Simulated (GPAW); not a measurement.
## Cs2O (R-3m): G0W0 on several meshes in GPAW

Aim: the GW shift of Cs2O (R-3m) against the k mesh.

Calculated with GPAW 26.7.0; LDA and many-body steps on it, plane waves.

This is a report of a sequence of runs, with most program output left out.

**1. The structure**

The structure is trigonal, space group R-3m (No. 166). Conventional cell: a = 4.256 Å, b = 4.256 Å, c = 18.990 Å, α = 90.00°, β = 90.00°, γ = 120.00°. Nearest to Cs lie 3 O at 2.86 Å. Nearest to O lie 6 Cs at 2.86 Å. Farther neighbours and most contacts between anions are not listed.

Structure file:

```xyz
3
Lattice="2.1280 1.2286 6.3300 -2.1280 1.2286 6.3300 0.0000 -2.4572 6.3300" Properties=species:S:1:pos:R:3 pbc="T T T"
Cs    0.0000    0.0000    4.8614
Cs    0.0000    0.0000   14.1286
O     0.0000    0.0000    0.0000
```

The cell and positions come from the Crystallography Open Database and are kept as given unless a step says otherwise. Spin-orbit coupling is left out unless a step names it.

**2. Empty states on the mesh, 4×4×4 mesh, 235 bands**

This step: GPAW 26.7.0; DFT, LDA, plane waves, PAW.

The sums over transitions need many empty states on a uniform mesh; this step solves for them.

Input file run.py:

```python
import json
import numpy as np
from gpaw.mpi import world
from gpaw import GPAW

calc = GPAW('gs.gpw').fixed_density(kpts={'size': (4, 4, 4), 'gamma': True},
    nbands=274,
    convergence={'bands': 235},
    txt='nscf.txt')
calc.write('full.gpw', mode='all')
res = {}
kpts = calc.get_ibz_k_points()
res['kpts'] = kpts
res['eigenvalues'] = [calc.get_eigenvalues(kpt=k) for k in range(len(kpts))]
res['n_electrons'] = calc.get_number_of_electrons()

if world.rank == 0:
    with open('result.json', 'w') as f:
        json.dump(res, f, default=lambda x: x.tolist())
```

Started as:

```bash
$ mpirun -n 4 gpaw python run.py
```

Run time: 3.8 min. Hardware: 4 MPI ranks of Arm Neoverse V1, shared host; peak memory 1.3 GiB; 15 min of CPU time.

Numbers from this step:

```
gap                                                           : 0.9453 eV
k of the valence top                                          : 0.5, 0, 0
k of the conduction bottom                                    : 0, 0, 0
least direct gap                                              : 1.576 eV
k points computed                                             : 13
lowest point of the top converged band, above the valence top : 89.6274 eV
```

On this mesh the gap is 0.945 eV.

**3. 4×4×4**

G0W0 replaces the xc potential by the self-energy, built once from these orbitals. Only a window of levels is corrected, while the sums run over the empty bands that the input names.

This step: G0W0 on LDA, plane waves, PAW.

Input file run.py:

```python
import json
import numpy as np
from gpaw.mpi import world
from gpaw.response.g0w0 import G0W0

gw = G0W0('full.gpw',
    filename='gw',
    kpts=[0, 6],
    bands=(10, 14),
    ecut=60,
    nbands=104,
    integrate_gamma='WS',
    ppa=True)
gw.calculate()
res = {mode: {k: v for k, v in r.items() if k != 'sigma_eskwn'}
       for mode, r in gw.all_results.items()}

if world.rank == 0:
    with open('result.json', 'w') as f:
        json.dump(res, f, default=lambda x: x.tolist())
```

Started as:

```bash
$ mpirun -n 4 gpaw python run.py
```

It took 3 min on 4 MPI ranks; peak memory 2.2 GiB; 12 min of CPU time.

Numbers from this step:

```yaml
g0w0_gap_on_the_points_computed: 1.632 eV
least_direct_g0w0_gap_on_the_computed_points: 2.363 eV
z_at_the_valence_top: 0.7414
z_at_the_conduction_bottom: 0.8412
starting_gap_on_the_mesh: 0.9453 eV
k_of_the_valence_top: 0.5, 0, 0
k_of_the_conduction_bottom: 0, 0, 0
```

The gap on the mesh goes from 0.95 eV to 1.63 eV, a correction of +0.69 eV.

**4. Empty states on the mesh, 2×2×2 mesh, 114 bands**

This step: DFT, LDA, plane waves, PAW.

Input file run.py:

```python
import json
import numpy as np
from gpaw.mpi import world
from gpaw import GPAW

calc = GPAW('gs.gpw').fixed_density(kpts={'size': (2, 2, 2), 'gamma': True},
    nbands=133,
    convergence={'bands': 114},
    txt='nscf.txt')
calc.write('full.gpw', mode='all')
res = {}
kpts = calc.get_ibz_k_points()
res['kpts'] = kpts
res['eigenvalues'] = [calc.get_eigenvalues(kpt=k) for k in range(len(kpts))]
res['n_electrons'] = calc.get_number_of_electrons()

if world.rank == 0:
    with open('result.json', 'w') as f:
        json.dump(res, f, default=lambda x: x.tolist())
```

Started as:

```bash
$ mpirun -n 4 gpaw python run.py
```

It took 25 s on 4 MPI ranks; peak memory 1 GiB.

Numbers from this step:

```yaml
gap: 0.9453 eV
k_of_the_valence_top: 0.5, 0, 0
k_of_the_conduction_bottom: 0, 0, 0
least_direct_gap: 1.576 eV
k_points_computed: 4
lowest_point_of_the_top_converged_band_above_the_valence_top: 51.3803 eV
```

On this mesh the gap is 0.945 eV.

**5. 2×2×2**

This step: G0W0 on LDA, plane waves, PAW.

Input file run.py:

```python
import json
import numpy as np
from gpaw.mpi import world
from gpaw.response.g0w0 import G0W0

gw = G0W0('full.gpw',
    filename='gw',
    kpts=[0, 1],
    bands=(10, 14),
    ecut=60,
    nbands=104,
    integrate_gamma='WS',
    ppa=True)
gw.calculate()
res = {mode: {k: v for k, v in r.items() if k != 'sigma_eskwn'}
       for mode, r in gw.all_results.items()}

if world.rank == 0:
    with open('result.json', 'w') as f:
        json.dump(res, f, default=lambda x: x.tolist())
```

Started as:

```bash
$ mpirun -n 4 gpaw python run.py
```

Elapsed: 17 s, on 4 MPI ranks; peak memory 1.7 GiB.

This step gave:

```yaml
g0w0_gap_on_the_points_computed: 1.527 eV
least_direct_g0w0_gap_on_the_computed_points: 2.299 eV
z_at_the_valence_top: 0.7357
z_at_the_conduction_bottom: 0.8326
starting_gap_on_the_mesh: 0.9453 eV
k_of_the_valence_top: 0.5, 0, 0
k_of_the_conduction_bottom: 0, 0, 0
```

Against G0W0 in GPAW (4×4×4 mesh, 104 bands, screening to 60 eV, Godby-Needs plasmon pole), the gap moves by −0.105 eV.

**6. Side by side**

Times are wall times on 4 MPI ranks of Arm Neoverse V1, shared host, good to a factor of about two.

```csv
run,mesh,bands,screening cutoff (eV),DFT gap (eV),gap on the mesh (eV),direct (eV),time
4×4×4,4×4×4,104,60,0.945,1.632,2.363,3 min
2×2×2,2×2×2,104,60,0.945,1.527,2.299,17 s
```

**7. Results**

```
4×4×4        : 1.632 eV
2×2×2        : 1.527 eV
known limits : not at the basis limit; no spin-orbit coupling; coarse k mesh
```

What this shows: 2×2×2: −0.105 eV against 4×4×4. Bands and cutoff are finite, so the gap is not at the basis limit. The miss can reach some tenths of an eV and take either sign; the mesh is an error of its own. These stock PAW sets were not made for GW. In the G0W0 runs levels were corrected at 2 k points alone, so a gap called «on the mesh» is the least over those, and an edge elsewhere would be missed. The many-body steps are scalar-relativistic: spin-orbit coupling is not in them.

[Paths, hosts, dates, memory and timing lines, banners, echoed tables and standing remarks are left out of the program output.]

[Logs are printed without paths, hosts, clocks, repeated set-up lines and the standing remarks that a program may print on its own settings, such as how far it seeks lower states.]

[Runs of the session that timed out or met a known fault of the program may be left out.]

[Hosts, paths, dates, database ids (printed as entryN), source tags and the programs' standing remarks are cut or masked in the printed files.]
